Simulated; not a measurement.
# CsPbF3 in Imma, a phase reached by a soft mode: following an unstable mode

Wanted: the energy along a soft mode of CsPbF3 in Imma, a phase reached by a soft mode and the structure at the end.

Program: an electronic-structure code. Level of theory: DFT PBEsol, scalar-relativistic, plane waves, PAW; PAW set soft_1. Results are calculated unless marked as measured.

### Step 1. Starting point

Symmetry: Imma, No. 74, orthorhombic system. Conventional cell: a = 6.741 Å, b = 9.524 Å, c = 6.825 Å, α = 90.00°, β = 90.00°, γ = 90.00°. Cs has 12 F at 2.98 to 3.84 Å nearest. Pb has 6 F at 2.43 Å nearest. Nearest to F lie 2 Pb at 2.43 Å and 4 Cs at 3.09 to 3.68 Å. Nearest to F lie 2 Pb at 2.43 Å and 4 Cs at 2.98 to 3.84 Å. Farther neighbours and most contacts between anions are not listed.

### Step 2. Zone-centre response

This phase was reached earlier by freezing in an unstable mode of a structure of higher symmetry and relaxing. Its zone-centre modes can show that it is still unstable.

input.yaml

```yaml
crystal:
  lattice:
    - [-3.370643955, 4.7621347437, 3.4125662254]
    - [3.370643955, -4.7621347437, 3.4125662254]
    - [3.370643955, 4.7621347437, -3.4125662254]
  atoms:
    - { symbol: Cs, position: [0.2421758253, 0.4921758253, 0.75] }
    - { symbol: Cs, position: [0.7578241747, 0.5078241747, 0.25] }
    - { symbol: Pb, position: [0.0, 0.0, 0.0] }
    - { symbol: Pb, position: [0.5, 0.0, 0.5] }
    - { symbol: F, position: [0.2100975487, 0.5, 0.2100975487] }
    - { symbol: F, position: [0.7899024513, 0.5, 0.7899024513] }
    - { symbol: F, position: [0.7899024513, 0.0, 0.2899024513] }
    - { symbol: F, position: [0.2100975487, 0.0, 0.7100975487] }
    - { symbol: F, position: [0.320993263, 0.070993263, 0.25] }
    - { symbol: F, position: [0.679006737, 0.929006737, 0.75] }
kpoints:
  mp_grid: { grid: [6, 6, 6] }
hamiltonian:
  xc: pbesol
  pseudopotentials: { kind: paw, paw: { folder: soft_1 }, xc_functional: pbe }
scf:
  occupations: { method: fixed }
output:
  eigenvalues: true
phonons:
  method: dfpt
  dielectric: true
  rigid_motions: translations
```

Started as:

```console
dft run input.yaml --threads 4 --pin off --max-ram 10240MiB --backend cpu --events-out ev --progress --plain --runs-dir out
```

Numbers of over 12 decimals in the logs are rounded to 6 here.

The program printed:

```text
Engine: dft, aarch64-unknown-linux-gnu
Pseudopotentials: kind: paw
Pseudopotential: Cs, paw, valence charge 9, recommended cutoff 420 eV (normal), soft_1/Cs.paw
Pseudopotential: Pb, paw, valence charge 14, recommended cutoff 420 eV (normal), soft_1/Pb.paw
Pseudopotential: F, paw, valence charge 7, recommended cutoff 420 eV (normal), soft_1/F.paw
Functional definition: PBEsol
  exchange = pbesol_x
  correlation = pbesol_c
Crystal: 10 atoms, lattice volume = 219.107 Å³
Basis set: ecut = 420 eV, 4291 PW (Γ), exchange–correlation on 96×96×96 points (8 copies of the dense FFT grid, shifted against one another)
Bands: 54, of which v1, the nominal top of the filled ones, is band 44 counted from 1 (43 counted from 0)
Symmetry: 8 space group operations
k-points: 112 of 216 (irreducible under 1 space group operation, time reversal used)
Non-local potential: Cs, projectors of the file, l = 0: 3, l = 1: 2, l = 2: 2, l = 3: 2
Non-local potential: Pb, projectors of the file, l = 0: 2, l = 1: 2, l = 2: 2, l = 3: 1
Non-local potential: F, projectors of the file, l = 0: 2, l = 1: 2, l = 2: 1
PAW form: soft (Blöchl's): semilocal exchange-correlation on the pseudo side does not see the compensation charge
PAW frozen core: Cs, regenerated for the run's functional, and the local potential with it (the file was generated under x = pbe(κ = 0.804, μ = 0.219515), c = pbe(β = 0.066725))
PAW frozen core: Pb, regenerated for the run's functional, and the local potential with it (the file was generated under x = pbe(κ = 0.804, μ = 0.219515), c = pbe(β = 0.066725))
PAW frozen core: F, regenerated for the run's functional, and the local potential with it (the file was generated under x = pbe(κ = 0.804, μ = 0.219515), c = pbe(β = 0.066725))
PAW one-centre angular grid: Cs, 194 points (default); XC on 64 Gauss nodes
PAW one-centre angular grid: Pb, 590 points (default); XC on 64 Gauss nodes
PAW one-centre angular grid: F, 110 points (default); XC on 64 Gauss nodes
Initial density: superposition of atomic densities (chi_scale 0.1, normalization cell, long waves kept (reshape's long-wave potential 0.00 eV rms))
Initial wavefunctions: pseudopotential atomic-orbital guess
Functional: x = pbesol(κ = 0.804, μ = 0.123457), c = pbesol(β = 0.046)
SCF iter   1: F=—  HF=-39504.554042 eV  |F-HF|=—  |Δ(HF+E_count)|=         —  Δρ=1.25e-1  dr2=2.87e1  ethr=3.10e-3  ⟨swp⟩=5.3  Hψ=23306  notcnv=0  defer=767
preconditioner: auto → Resta (q_TF=auto, 2.343 Å⁻¹)  ε∞=3.6  [insulator: Δε(μ)=0.729 eV  Ē_g=14.335 eV  n_scr=58 (ndim 8)  ℏωp=23.0 eV  f_vac=0.008  ε∞_Penn≈3.6]
SCF iter   2: F=—  HF=-39498.286068 eV  |F-HF|=—  |Δ(HF+E_count)|=    6.27e0  Δρ=5.57e-2  dr2=4.69e0  ethr=3.10e-3  ⟨swp⟩=4.0  Hψ=15383  notcnv=0  defer=795
SCF iter   3: F=—  HF=-39497.277704 eV  |F-HF|=—  |Δ(HF+E_count)|=    1.01e0  Δρ=1.47e-2  dr2=9.34e-1  ethr=3.10e-3  ⟨swp⟩=2.0  Hψ=12350  notcnv=0  defer=593
SCF iter   4: F=—  HF=-39496.993179 eV  |F-HF|=—  |Δ(HF+E_count)|=   2.85e-1  Δρ=4.74e-3  dr2=5.89e-2  ethr=1.06e-3  ⟨swp⟩=3.2  Hψ=12682  notcnv=0  defer=844
SCF iter   5: F=—  HF=-39496.987077 eV  |F-HF|=—  |Δ(HF+E_count)|=   6.10e-3  Δρ=9.71e-4  dr2=2.07e-3  ethr=6.70e-5  ⟨swp⟩=3.2  Hψ=10394  notcnv=0  defer=884
SCF iter   6: F=—  HF=-39496.988261 eV  |F-HF|=—  |Δ(HF+E_count)|=   1.18e-3  Δρ=5.06e-4  dr2=3.71e-4  ethr=2.35e-6  ⟨swp⟩=3.7  Hψ=10892  notcnv=0  defer=896
SCF iter   7: F=—  HF=-39496.988229 eV  |F-HF|=—  |Δ(HF+E_count)|=   3.23e-5  Δρ=2.80e-4  dr2=1.09e-4  ethr=4.21e-7  ⟨swp⟩=2.2  Hψ=10585  notcnv=0  defer=893
SCF iter   8: F=—  HF=-39496.988219 eV  |F-HF|=—  |Δ(HF+E_count)|=   9.61e-6  Δρ=3.90e-5  dr2=2.82e-6  ethr=1.24e-7  ⟨swp⟩=2.0  Hψ=7663  notcnv=0  defer=824
SCF iter   9: F=—  HF=-39496.988086 eV  |F-HF|=—  |Δ(HF+E_count)|=   1.33e-4  Δρ=8.76e-6  dr2=1.99e-7  ethr=3.21e-9  ⟨swp⟩=2.0  Hψ=8813  notcnv=0  defer=705
SCF iter  10: F=—  HF=-39496.988087 eV  |F-HF|=—  |Δ(HF+E_count)|=   3.82e-7  Δρ=1.42e-6  dr2=8.47e-9  ethr=2.26e-10  ⟨swp⟩=2.0  Hψ=9467  notcnv=0  defer=705
SCF iter  11: F=—  HF=-39496.988087 eV  |F-HF|=—  |Δ(HF+E_count)|=   1.68e-8  Δρ=4.00e-7  dr2=4.30e-10  ethr=9.63e-12  ⟨swp⟩=2.1  Hψ=9811  notcnv=0  defer=708
SCF iter  12: F=-39496.988087 eV  HF=-39496.988087 eV  |F-HF|=2.18e-11  |Δ(HF+E_count)|=  6.11e-10  Δρ=1.42e-7  dr2=4.50e-11  ethr=1.00e-12  ⟨swp⟩=17.5  Hψ=44536  notcnv=0
SCF 1 converged in 12 iterations: F = -39496.988087 eV  dr2 = 4.50e-11
  greatest PAW one-centre occupation: 0.985 electrons in one spin orbital (limit 2), on the Pb atom at site 3 (counted from 0), in its partial waves of l = 2
NSCF: frozen V_eff on 5 k-points
DFPT response loops at Γ: preconditioner auto → Resta (q_TF=auto, 2.343 Å⁻¹)  ε∞=4.6 (no band partly filled); β = 1.00, the filter's whole step (`scf.mixing.beta` (0.50) is not read by the response loops at its default; to damp them type it under 1.00, their step now; it binds the ground state too); Broyden in place of MSR1
── the response to a field inside a basis, on 6×6×6 k-points: an SCF that follows is theirs, and a resumed run solves both again ──
Bands: 45, of which v1, the nominal top of the filled ones, is band 44 counted from 1 (43 counted from 0)
k-points: 45 of 216
Initial density: handed on by an earlier stage of this run
Initial wavefunctions: pseudopotential atomic-orbital guess (no wavefunctions were taken with the density)
Eigensolver: Dense (45 Hₖ)
SCF iter   1: F=—  HF=-39496.807601 eV  |F-HF|=—  |Δ(HF+E_count)|=         —  Δρ=4.58e-4  dr2=1.32e-4  ethr=1.00e-1
preconditioner: auto → Resta (q_TF=auto, 2.343 Å⁻¹)  ε∞=3.9  [insulator: Δε(μ)=2.989 eV  Ē_g=13.793 eV  n_scr=58 (ndim 8)  ℏωp=23.5 eV  f_vac=0.074  ε∞_Penn≈3.9]
SCF iter   2: F=—  HF=-39496.807704 eV  |F-HF|=—  |Δ(HF+E_count)|=   1.03e-4  Δρ=2.17e-4  dr2=4.35e-5  ethr=1.50e-7
SCF iter   3: F=—  HF=-39496.807743 eV  |F-HF|=—  |Δ(HF+E_count)|=   3.87e-5  Δρ=1.06e-4  dr2=9.08e-6  ethr=4.95e-8
SCF iter   4: F=—  HF=-39496.807750 eV  |F-HF|=—  |Δ(HF+E_count)|=   7.09e-6  Δρ=1.09e-5  dr2=2.61e-7  ethr=1.03e-8
SCF iter   5: F=-39496.807750 eV  HF=-39496.807750 eV  |F-HF|=2.09e-8  |Δ(HF+E_count)|=   4.48e-7  Δρ=2.09e-6  dr2=2.01e-8  ethr=2.97e-10
SCF 1 converged in 5 iterations: F = -39496.807750 eV  dr2 = 2.01e-8
DFPT response loops at Γ: preconditioner auto → Resta (q_TF=auto, 2.343 Å⁻¹)  ε∞=4.5 (no band partly filled); β = 1.00, the filter's whole step (`scf.mixing.beta` (0.50) is not read by the response loops at its default; to damp them type it under 1.00, their step now; it binds the ground state too); Broyden in place of MSR1
SCF converged after 12 iterations
Free energy (F): -39496.988087 eV
Harris-Foulkes:  -39496.988087 eV  (|F-HF|=2.18e-11)
Internal energy: -39496.988087 eV  (E = F + TS)
E sigma→0 (E₀):  -39496.988087 eV
Fermi energy:    5.381594 eV
--- Per-component energies (eV) ---
  E_band       = -429.017999
  E_kinetic    = 2053.825457
  E_local      = -6986.860592  (includes V_loc(G=0)·N_el)
  E_nonlocal   = 1186.000026
  E_hartree    = 2718.912574
  E_xc         = -1224.746056
  E_vxc        = -1144.151918  (∫ρ·V_xc dr)
  E_paw        = -31617.898490  (= ΣΔE_a)
  E_vpaw       = -975.660628  (= ΣTr[D̂ρ^β])
  E_aug_tail   = 0.004173  (compensation charges beyond the density's cutoff)
  E_ewald      = -5626.892503
  E_core_change = 0.667324  (= ΣΔE_core)
  E_smearing   = -0.000000  (= −TS)
  E_closure    = 0.000000  (closes the sum)
  Σ components = -39496.988087   (vs F -39496.988087, Δ=0.00e0)
--- Band table (eV; the first three rows and the last of 112) ---
  k-point 0: bands = [... 40 lower, 2.2260, 2.2295, 2.3953, 5.3816, 8.2116, 8.3960, 8.4430, 10.3032, ... 6 higher]
  k-point 1: bands = [... 40 lower, 2.2099, 2.2309, 2.4733, 5.0721, 8.5058, 8.6628, 8.6979, 10.2286, ... 6 higher]
  k-point 2: bands = [... 40 lower, 2.2044, 2.2292, 2.8044, 4.3660, 9.0892, 9.2294, 9.4531, 10.0845, ... 6 higher]
  k-point 111: bands = [... 40 lower, 2.1718, 2.2842, 3.5189, 4.5313, 8.7025, 9.1787, 9.2188, 10.7795, ... 6 higher]
--- Phonons (Γ-DFPT): 12 representative perturbations + reference, on 112 of 216 k-points (Σ response iterations 48) ---
  k mesh reduced under 1 symmetry operation, with k and −k counted as one. Each operation leaves every solved perturbation unchanged. A smaller set is not considered because the run solves the response to a homogeneous field
  ASR residual: 1.269e-4 → 0.000e0 eV/Å²; symmetrization residual: 1.029e-5 eV/Å²
  ASR residual per site (eV/Å²): 4.54e-5 4.54e-5 2.28e-5 2.28e-5 1.27e-4 1.27e-4 1.27e-4 1.27e-4 9.47e-5 9.47e-5
  Γ frequencies (cm⁻¹): -26.78 0.00 0.00 0.00 19.72 45.48 46.82 50.60 51.87 55.49 56.96 60.03 62.07 69.86 74.97 83.82 102.52 104.56 112.63 113.08 119.10 139.84 140.69 140.75 147.69 148.70 159.15 298.09 301.09 400.39
  ε∞ (high-frequency dielectric tensor):
        3.047519     0.000000     0.000000
        0.000000     3.034365     0.000000
        0.000000     0.000000     3.066651
  softest optical mode at Γ: -26.78 cm⁻¹; the repairs (sum rule, projections) moved no ω² at Γ by more than (2.53 cm⁻¹)²
  Born effective charges Z* (e; rows j = field, columns β = displacement):
    site 0:
         1.31733    0.00000    0.00000
         0.00000    1.28003    0.00000
        -0.00000    0.00000    1.40289
    site 1:
         1.31733    0.00000    0.00000
         0.00000    1.28003    0.00000
        -0.00000    0.00000    1.40289
    site 2:
         3.17817    0.00000    0.00000
         0.00000    3.28139    0.09096
        -0.00000   -0.26028    3.31996
    site 3:
         3.17817    0.00000    0.00000
         0.00000    3.28139   -0.09096
        -0.00000    0.26028    3.31996
    site 4:
        -1.88893   -0.00000   -1.13470
         0.00000   -0.79026   -0.00000
        -1.09951    0.00000   -1.92262
    site 5:
        -1.88893   -0.00000   -1.13470
         0.00000   -0.79026    0.00000
        -1.09951    0.00000   -1.92262
    site 6:
        -1.88893    0.00000    1.13470
         0.00000   -0.79026    0.00000
         1.09951    0.00000   -1.92262
    site 7:
        -1.88893    0.00000    1.13470
         0.00000   -0.79026    0.00000
         1.09951    0.00000   -1.92262
    site 8:
        -0.71763    0.00000    0.00000
         0.00000   -2.98089    0.00000
        -0.00000    0.00000   -0.87760
    site 9:
        -0.71763    0.00000    0.00000
         0.00000   -2.98089    0.00000
        -0.00000    0.00000   -0.87760
  Z* charge neutrality: 6.355e-3 e pre-enforcement
  solved inside a basis spanned on kpoints, on 6×6×6 k-points, its susceptibility summed on 8×8×8: ε∞ is read to err by 8.6e-3, Z* by 2.0e-2 e (field_mesh: kpoints solves on kpoints); Z* is corrected for what the basis lacks
  optical modes at Γ without the LO–TO term, one row a degenerate level:
      ω (cm⁻¹)  modes    IR ((D/Å)²/amu)
        -26.78      1             0.0036
         19.72      1             0.0000
         45.48      1             0.0000
         46.82      1             1.6321
         50.60      1             0.2694
         51.87      1             0.0000
         55.49      1             1.2945
[...]
optical modes at Γ + LO–TO along q̂ = [1.0000, 0.0000, 0.0000]:
      ω (cm⁻¹)  modes    IR ((D/Å)²/amu)
[...]
optical modes at Γ + LO–TO along q̂ = [0.0000, 1.0000, 0.0000]:
      ω (cm⁻¹)  modes    IR ((D/Å)²/amu)
[...]
optical modes at Γ + LO–TO along q̂ = [0.0000, 0.0000, 1.0000]:
      ω (cm⁻¹)  modes    IR ((D/Å)²/amu)
[...]
112.63      1             1.6314
        113.08      1             0.0000
        123.82      1             0.0256
        139.84      1             0.0000
        140.69      1             0.0000
        140.75      1            24.3876
        148.70      1            25.9824
        159.15      1             0.0000
        298.09      1             0.0000
        301.09      1             0.0000
        334.20      1            28.8002
        400.39      1             0.0000
```

Elapsed: 14 min, on 4 threads of Arm Neoverse V2, shared host; peak memory 5.7 GiB; 53 min of CPU time.

Numbers from this step:

| Property | Result |
| --- | --- |
| gap on the k-mesh | 2.830 eV |
| volume per atom | 21.91 Å³ |
| sum-rule residual before enforcement | 1.27e-4 eV/Å² |
| miss of the charge sum rule | 0.006355 e |
| estimated error of the dielectric tensor | 0.008645 |
| estimated error of the Born charges | 0.02040 e |
| point group | mmm |
| highest optical mode at the zone centre (no LO-TO term) | 400.4 cm⁻¹ |
| lowest optical zone-centre mode | -26.78 cm⁻¹ |
| mean high-frequency dielectric constant | 3.050 |
| largest Born charge (third of the trace) | 3.260 e |
| top of the zone-centre spectrum with the field | 400.4 cm⁻¹ |

Without the LO-TO term. Patterns of degenerate modes are one choice out of their space. The modes at Γ (shares of kinetic energy by element, %) (negative means imaginary):

| mode | frequency (cm⁻¹) | symmetry | Cs % | Pb % | F % |
| --- | --- | --- | --- | --- | --- |
| 1 | -26.8 | B3u | 11 | 0 | 89 |
| 2 | 0.0 | acoustic | 33 | 52 | 14 |
| 3 | 0.0 | acoustic | 33 | 52 | 14 |
| 4 | 0.0 | acoustic | 33 | 52 | 14 |
| 5 | 19.7 | B2g | 35 | 0 | 65 |
| 6 | 45.5 | B1g | 0 | 0 | 100 |
| 7 | 46.8 | B3u | 33 | 20 | 47 |
| 8 | 50.6 | B2u | 3 | 6 | 91 |
| 9 | 51.9 | B3g | 99 | 0 | 1 |
| 10 | 55.5 | B2u | 63 | 30 | 8 |
| 11 | 57.0 | B2g | 63 | 0 | 37 |
| 12 | 60.0 | Ag | 96 | 0 | 4 |
| 13 | 62.1 | B1u | 58 | 32 | 10 |
| 14 | 69.9 | B3u | 23 | 10 | 68 |
| 15 | 75.0 | Au | 0 | 12 | 88 |
| 16 | 83.8 | B1u | 7 | 9 | 84 |
| 17 | 102.5 | B1u | 1 | 54 | 45 |
| 18 | 104.6 | Ag | 4 | 0 | 96 |
| 19 | 112.6 | B2u | 1 | 90 | 10 |
| 20 | 113.1 | Au | 0 | 88 | 12 |
| 21 | 119.1 | B1u | 0 | 34 | 66 |
| 22 | 139.8 | B2g | 2 | 0 | 98 |
| 23 | 140.7 | B3g | 1 | 0 | 99 |
| 24 | 140.8 | B2u | 0 | 23 | 77 |
| 25 | 147.7 | B1u | 0 | 20 | 80 |
| 26 | 148.7 | B3u | 0 | 18 | 82 |
| 27 | 159.2 | Ag | 0 | 0 | 100 |
| 28 | 298.1 | B3g | 0 | 0 | 100 |
| 29 | 301.1 | B1g | 0 | 0 | 100 |
| 30 | 400.4 | B3g | 0 | 0 | 100 |

Displacements in mode 1 (-26.8 cm⁻¹), the largest set to 1:
```
Cs1 -0.15  0.00  0.00
Cs2 -0.15  0.00  0.00
Pb3  0.00  0.00  0.00
Pb4  0.00  0.00  0.00
F5   0.02  0.00 -0.41
F6   0.02  0.00 -0.41
F7   0.02  0.00  0.41
F8   0.02  0.00  0.41
F9   1.00  0.00  0.00
F10  1.00  0.00  0.00
```

Displacements in mode 11 (57.0 cm⁻¹), the largest set to 1:
```
Cs1  0.75  0.00  0.00
Cs2 -0.75  0.00  0.00
Pb3  0.00  0.00  0.00
Pb4  0.00  0.00  0.00
F5   0.00 -0.82  0.00
F6   0.00  0.82  0.00
F7   0.00 -0.82  0.00
F8   0.00  0.82  0.00
F9   1.00  0.00  0.00
F10 -1.00  0.00  0.00
```

Before it was imposed, the acoustic sum rule was missed by 1.3e-4 eV/Å² and the charge sum rule by 0.0064 e. Small misses are needed for a sound result but don't prove that mesh and cutoff are converged. The lowest optical mode is imaginary, 26.8i cm⁻¹, so the energy falls along it.

### Step 3. The mode frozen in, largest atomic shift 0 Å

The mode followed lies at Γ with frequency 26.8i cm⁻¹, the softest among the wavevectors solved. At small amplitude the distorted cell has space group no. 46 by a symmetry search on the positions. The undistorted cell that holds it gives the zero of energy on the same k mesh.

input.yaml, as its differences from that of step 2:

```diff
@@ -22,8 +22,6 @@
 scf:
-  occupations: { method: fixed }
+  occupations: { method: gaussian, width: 0.02 }
 output:
+  forces: true
+  stress: true
   eigenvalues: true
-phonons:
-  method: dfpt
-  dielectric: true
-  rigid_motions: translations
```

The program printed:

```text
[...]
Crystal: 10 atoms, lattice volume = 219.107 Å³
Basis set: ecut = 420 eV, 4291 PW (Γ), exchange–correlation on 96×96×96 points (8 copies of the dense FFT grid, shifted against one another)
Bands: 54, of which v1, the nominal top of the filled ones, is band 44 counted from 1 (43 counted from 0)
Symmetry: 8 space group operations
[...]
k-points: 46 of 216
[...]
k-point 0: bands = [... 40 lower, 2.2260, 2.2295, 2.3954, 5.3816, 8.2117, 8.3960, 8.4430, 10.3034, ... 4 higher]
  k-point 1: bands = [... 40 lower, 2.2098, 2.2310, 2.4734, 5.0722, 8.5058, 8.6629, 8.6979, 10.2287, ... 4 higher]
  k-point 2: bands = [... 40 lower, 2.2044, 2.2293, 2.8044, 4.3660, 9.0893, 9.2294, 9.4531, 10.0846, ... 4 higher]
  k-point 45: bands = [... 40 lower, 2.1720, 2.2842, 3.5190, 4.5313, 8.7025, 9.1787, 9.2188, 10.7795, ... 4 higher]
[key lines of the parts left out:]
SCF converged after 9 iterations
Free energy (F): -39496.988087 eV
Fermi energy:    6.796648 eV
P = ⅓ Tr σ = 0.0001 GPa (0.001 kbar)
```

Elapsed: 7.7 s, on 4 threads; peak memory 0.85 GiB.

This step gave:

```yaml
pressure: 6.19e-5 GPa
energy_from_the_undistorted_cell: 0 meV/atom
```

At this level the gap is 2.83 eV on the k-mesh of the self-consistent run, which can miss the band edges.

### Step 4. The mode frozen in, largest atomic shift 0.14 Å

The atoms are moved along the unstable eigenvector, the largest shift by 0.14 Å, with the cell fixed.

input.yaml, the sections that differ from step 3:

```yaml
crystal:
  lattice:
    - [-3.370643955, 4.7621347437, 3.4125662254]
    - [3.370643955, -4.7621347437, 3.4125662254]
    - [3.370643955, 4.7621347437, -3.4125662254]
  atoms:
    - { symbol: Cs, position: [0.2421758253, 0.4953527247, 0.7531768994] }
    - { symbol: Cs, position: [0.7578241747, 0.5110010742, 0.2531768994] }
    - { symbol: Pb, position: [0.0, -7.34028e-05, -7.34028e-05] }
    - { symbol: Pb, position: [0.5, -7.34028e-05, 0.4999265972] }
    - { symbol: F, position: [0.2184157015, 0.5079900198, 0.2097694157] }
    - { symbol: F, position: [0.7982206041, 0.5079900198, 0.7895743183] }
    - { symbol: F, position: [0.7815842985, -0.0086462858, 0.2895743183] }
    - { symbol: F, position: [0.2017793959, -0.0086462858, 0.7097694157] }
    - { symbol: F, position: [0.320993263, 0.050225718, 0.229232455] }
    - { symbol: F, position: [0.679006737, 0.908239192, 0.729232455] }
# kpoints, hamiltonian, scf, output: as in step 3
```

The program printed:

```text
[...]
Crystal: 10 atoms, lattice volume = 219.107 Å³
Basis set: ecut = 420 eV, 4291 PW (Γ), exchange–correlation on 96×96×96 points (8 copies of the dense FFT grid, shifted against one another)
Bands: 54, of which v1, the nominal top of the filled ones, is band 44 counted from 1 (43 counted from 0)
Symmetry: 4 space group operations
[...]
k-points: 46 of 216 (time reversal used)
[...]
k-point 0: bands = [... 40 lower, 2.2225, 2.2629, 2.4119, 5.3176, 8.2756, 8.3798, 8.4396, 10.3066, ... 4 higher]
  k-point 1: bands = [... 40 lower, 2.2092, 2.2518, 2.4900, 5.0239, 8.5171, 8.6584, 8.7151, 10.2244, ... 4 higher]
  k-point 2: bands = [... 40 lower, 2.2094, 2.2390, 2.8153, 4.3406, 9.0772, 9.2224, 9.4602, 10.0780, ... 4 higher]
  k-point 45: bands = [... 40 lower, 2.2109, 2.2860, 3.4889, 4.5215, 8.6794, 9.1718, 9.2107, 10.8058, ... 4 higher]
[key lines of the parts left out:]
SCF converged after 9 iterations
Free energy (F): -39496.988675 eV
Fermi energy:    6.796625 eV
P = ⅓ Tr σ = -0.0280 GPa (-0.280 kbar)
```

It took 12 s on 4 threads; peak memory 0.79 GiB.

Numbers from this step:

* pressure: -0.02797 GPa
* gap on the k-mesh: 2.958 eV
* energy from the undistorted cell: -0.059 meV/atom

The energy, extrapolated to zero smearing, is -0.06 meV/atom against the undistorted cell.

The run ends at a pressure of -0.03 GPa, with forces up to 0.0074 eV/Å.

(Part 1 of 2 ends here.)

[Logs are printed without paths, hosts, clocks, repeated set-up lines and the standing remarks that a program may print on its own settings, such as how far it seeks lower states.]

[Hosts, paths, dates, database ids (printed as entryN), source tags and the programs' standing remarks are cut or masked in the printed files.]
